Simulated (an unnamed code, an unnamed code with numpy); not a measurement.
# ZnSe (Stilleite): band edges, effective masses and transport, part 2 of 2

Wanted: the gap, valleys, effective masses and constant-relaxation-time transport of ZnSe (Stilleite).

unnamed code; DFT LDA, scalar-relativistic, plane waves, norm-conserving pseudopotentials.

So far, gap on the ground-state mesh (eV): 1.03 in steps 2, 3 and 5.

## 6. Transport from the interpolated bands

Boltzmann transport with one relaxation time: doping only moves the chemical potential, and τ drops out of the Seebeck and Hall coefficients.

This step: DFT LDA, scalar-relativistic, plane waves, norm-conserving pseudopotentials (unnamed code with numpy post-processing).

Numbers from this step:

```yaml
hole_density_of_states_mass_at_300_k: 1.78 m_e, all valleys
electron_density_of_states_mass_at_300_k: 0.0889 m_e, all valleys; rough where light
gap_used: 1.030 eV
```

Rigid bands, constant relaxation time; rows that the mesh does not resolve are left out; x, y and z agree. Transport, by row:

```tsv
T (K)	doping (cm^-3, + holes)	mu - E_VBM (eV)	S x (uV/K)	sigma/tau x (1/(Ω m s))	kappa_e/tau x (W/(m K s))	S² sigma/tau x (W/(m K² s))	R_H, B along z (cm³/C)	Lorenz number (1e-8 V²/K²)	conductivity mass (m_e)	minority/majority carriers	mean S with tau ~ 1/DOS (uV/K)
300	-3.00e20	1.989	-11.9	3.05e19	2.20e14	4.36e9	-0.0196	2.4	0.277	7.60e-35	2.4
300	-1.00e20	1.627	-18.6	1.52e19	1.08e14	5.23e9	-0.0613	2.37	0.186	2.80e-28	-5.2
300	1.00e17	0.1652	789.4	4.18e15	2.43e10	2.60e9	78.3	1.94	0.675	2.00e-14	728.5
300	1.00e18	0.1056	591.1	4.18e16	2.43e11	1.46e10	7.82	1.94	0.675	2.00e-16	530.4
300	3.00e18	0.0769	496.7	1.25e17	7.30e11	3.09e10	2.6	1.94	0.674	2.10e-17	436.4
300	1.00e19	0.0448	393.9	4.20e17	2.44e12	6.51e10	0.775	1.94	0.672	1.90e-18	334.9
300	3.00e19	0.0137	301.7	1.27e18	7.33e12	1.16e11	0.254	1.92	0.666	1.90e-19	246.5
300	1.00e20	-0.0263	204.7	4.34e18	2.47e13	1.82e11	0.0721	1.9	0.65	1.20e-20	162.1
300	3.00e20	-0.0776	121.7	1.34e19	7.90e13	1.99e11	0.022	1.96	0.63	5.50e-22	96.1
300	1.00e21	-0.1821	55	4.31e19	2.97e14	1.30e11	0.00614	2.29	0.654	2.90e-24	32.9
600	-3.00e20	1.983	-24.1	3.02e19	4.42e14	1.75e10	-0.0198	2.44	0.28	1.40e-17	4.7
600	-1.00e20	1.619	-35.3	1.48e19	2.13e14	1.85e10	-0.0623	2.39	0.19	4.70e-14	-4.5
600	-3.00e19	1.343	-64.1	6.15e18	8.32e13	2.53e10	-0.21	2.25	0.137	3.30e-11	-14.6
600	-1.00e19	1.184	-113.2	2.42e18	3.03e13	3.10e10	-0.632	2.08	0.116	2.10e-9	-65.5
600	-3.00e18	1.074	-192.3	7.90e17	9.12e12	2.92e10	-2.11	1.92	0.107	5.90e-8	-146.2
600	-1.00e18	1.002	-278.3	2.71e17	3.02e12	2.10e10	-6.32	1.86	0.104	7.20e-7	-231.6
600	-1.00e17	0.8752	-472.4	2.75e16	3.01e11	6.14e9	-63.1	1.83	0.103	8.20e-5	-425.5
600	1.00e17	0.3891	871.3	4.33e15	5.21e10	3.29e9	67.1	2	0.65	8.40e-5	735.4
600	1.00e18	0.2699	674.1	4.33e16	4.57e11	1.97e10	6.74	1.76	0.651	8.40e-7	627.2
600	3.00e18	0.213	579.5	1.30e17	1.37e12	4.36e10	2.25	1.76	0.65	9.30e-8	533.5
600	1.00e19	0.1501	475.9	4.33e17	4.57e12	9.82e10	0.673	1.76	0.65	8.20e-9	430.4
600	3.00e19	0.0915	381.7	1.30e18	1.38e13	1.90e11	0.223	1.77	0.649	8.80e-10	337.2
600	1.00e20	0.0231	279.7	4.35e18	4.67e13	3.40e11	0.0659	1.79	0.648	7.10e-11	238
600	3.00e20	-0.051	189.9	1.31e19	1.46e14	4.71e11	0.0213	1.87	0.647	5.60e-12	152.7
600	1.00e21	-0.1703	105.8	4.22e19	5.34e14	4.72e11	0.00599	2.11	0.668	1.70e-13	72
900	-1.00e20	1.605	-53.5	1.45e19	3.06e14	4.17e10	-0.0631	2.34	0.194	3.60e-9	-8.2
900	-3.00e19	1.324	-94.5	5.89e18	1.14e14	5.26e10	-0.213	2.14	0.144	4.50e-7	-35.3
900	-1.00e19	1.155	-156.6	2.27e18	4.04e13	5.57e10	-0.64	1.97	0.124	1.20e-5	-96.9
900	-3.00e18	1.025	-244.7	7.29e17	1.23e13	4.37e10	-2.13	1.88	0.116	2.20e-4	-187.4
900	-1.00e18	0.9283	-333.6	2.49e17	4.31e12	2.77e10	-6.38	1.92	0.113	0.0022	-277.3
900	-1.00e17	0.7584	-471.2	3.10e16	2.36e12	6.88e9	-50.1	8.47	-	0.17	-457.5
900	1.00e17	0.6196	122.7	1.02e16	5.85e12	1.54e8	-65.1	63.7	-	0.17	-594.8
900	1.00e18	0.4551	701.3	4.33e16	2.03e12	2.13e10	5.6	5.22	0.652	0.0024	-107
900	3.00e18	0.3699	626.4	1.28e17	2.51e12	5.03e10	2.08	2.18	0.66	2.70e-4	419.6
900	1.00e19	0.276	525.1	4.26e17	6.98e12	1.18e11	0.629	1.82	0.661	2.40e-5	463.6
900	3.00e19	0.1894	430.9	1.28e18	2.06e13	2.37e11	0.21	1.79	0.661	2.60e-6	383.4
900	1.00e20	0.091	328.4	4.26e18	6.93e13	4.59e11	0.0624	1.81	0.662	2.20e-7	283.1
900	3.00e20	-0.0082	237.1	1.27e19	2.13e14	7.14e11	0.0204	1.86	0.666	2.10e-8	193.6
900	1.00e21	-0.1488	146.3	4.12e19	7.49e14	8.83e11	0.0058	2.02	0.683	1.00e-9	105
```

Mean of the diagonal. Seebeck coefficient against p-type doping:

```tsv
p-type doping (cm^-3)	300 K (μV/K)	600 K (μV/K)	900 K (μV/K)
1.0e17	789	871	123
1.0e18	591	674	701
3.0e18	497	580	626
1.0e19	394	476	525
3.0e19	302	382	431
1.0e20	205	280	328
3.0e20	122	190	237
1.0e21	55	106	146
```

The density of states by energy, zero at the valence-band maximum; read off at these points:

```tsv
energy (eV)	density of states (states/eV/cell)
-1.50	1.72
-1.40	1.63
-1.30	1.70
-1.28	1.82
-1.20	1.76
-1.10	1.71
-1.04	1.80
-1.00	1.79
-0.94	1.84
-0.90	1.74
-0.88	1.82
-0.80	1.30
-0.70	1.01
-0.60	0.857
-0.50	0.765
-0.40	0.584
-0.30	0.560
-0.20	0.371
-0.10	0.268
0.00	0.021
0.10	0
0.20	0
0.30	0
0.40	0
0.50	0
0.60	0
0.70	0
0.80	0
0.90	0
1.00	0
1.10	0.001
1.20	0.00700
1.30	0.007
1.40	0.01000
1.50	0.01
1.60	0.02
1.70	0.0230
1.80	0.032
1.90	0.0420
2.00	0.035
2.10	0.045
2.20	0.055
2.30	0.0450
2.40	0.151
2.50	0.292
```

The hot, lightly doped rows show conduction by both carriers. Its onset is set by the gap, which a semilocal level does not get right.

Settings: bands on 16×16×16 points, 940 star functions (5 a point), sums on 99×99×99; no shift of the gap.

The thermal density-of-states mass of electrons, 0.089 mₑ, differs from 0.078 mₑ from the curvature and the valley count: the sum on the mesh is rough for so light a band.

## 7. What came out

- gap: 1.030 eV, direct
- valence-band maximum: Γ
- conduction-band minimum: Γ
- electron masses (mₑ): 0.0784, 0.0784, 0.0784
- hole masses along [100], from the top branch down (mₑ): 0.593, 0.593, 0.0817
- hole masses along [111], from the top branch down (mₑ): 1.3, 1.3, 0.0711
- Seebeck coefficient at 300 K, p-type 1e19 cm⁻³ (x, y, z): 394, 394, 394 µV/K

What this shows: ZnSe (Stilleite) has a direct gap of 1.03 eV at this level, from Γ to Γ, with conductivity masses of 0.078 mₑ (from the curvature) for electrons and 0.68 mₑ (thermal average) for holes. The conduction valley is nearly isotropic. The valence top is 3-fold degenerate, so holes have several branches whose masses depend on direction. Spin–orbit coupling, left out here, would split a branch off, which lowers the hole density of states and the p-type Seebeck coefficient. At 1e20 cm⁻³ and 300 K the power factor over τ is larger for holes, by a factor of 35; equal relaxation times are assumed, which favours heavy bands. At low doping and high temperature, carriers excited across this gap cut the Seebeck coefficient and raise the Lorenz number. In a two-band k·p picture mₑ/m* = 1 + E_P/E_g, which gives a Kane energy of 12 eV: the mass scales with the gap, so a level that opens the gap makes the electrons heavier. Between 1e17 and 1e18 cm⁻³ the Seebeck coefficient of holes falls by 198 µV/K, the (k/e) ln 10 = 198 µV/K a decade of a non-degenerate gas. Semilocal functionals usually give gaps that are too small, and light masses that are too light along with them. Spin–orbit coupling is left out, which can shift and split bands of the heavier elements. The cell is held at the given size, where this functional leaves a pressure of -3.4 GPa; gaps, masses and elastic constants belong to that cell.

Measured cost of this study's runs, whether or not they are used above (unnamed code, LDA, ZnSe, 2 atoms, cutoff 1170.1 eV), all on 4 threads of Intel Xeon at 2.70GHz, shared host:

| run | k-mesh | dense mesh | wall time |
| --- | --- | --- | --- |
| SCF | 6×6×6 | – | 1.8 s |
| SCF | 8×8×8 | – | 6.6 s |
| SCF, dense-mesh levels and bands, from a saved state | 8×8×8 | 16×16×16 | 18 s |
| SCF and states at listed k-points, from a saved state | 8×8×8 | – | 13 s |

[Launcher and loader lines and one remark on files are left out of these logs.]

[Logs are printed without paths, hosts, clocks, repeated set-up lines and the standing remarks that a program may print on its own settings, such as how far it seeks lower states.]

[Hosts, paths, dates, database ids (printed as entryN), source tags and the programs' standing remarks are cut or masked in the printed files.]
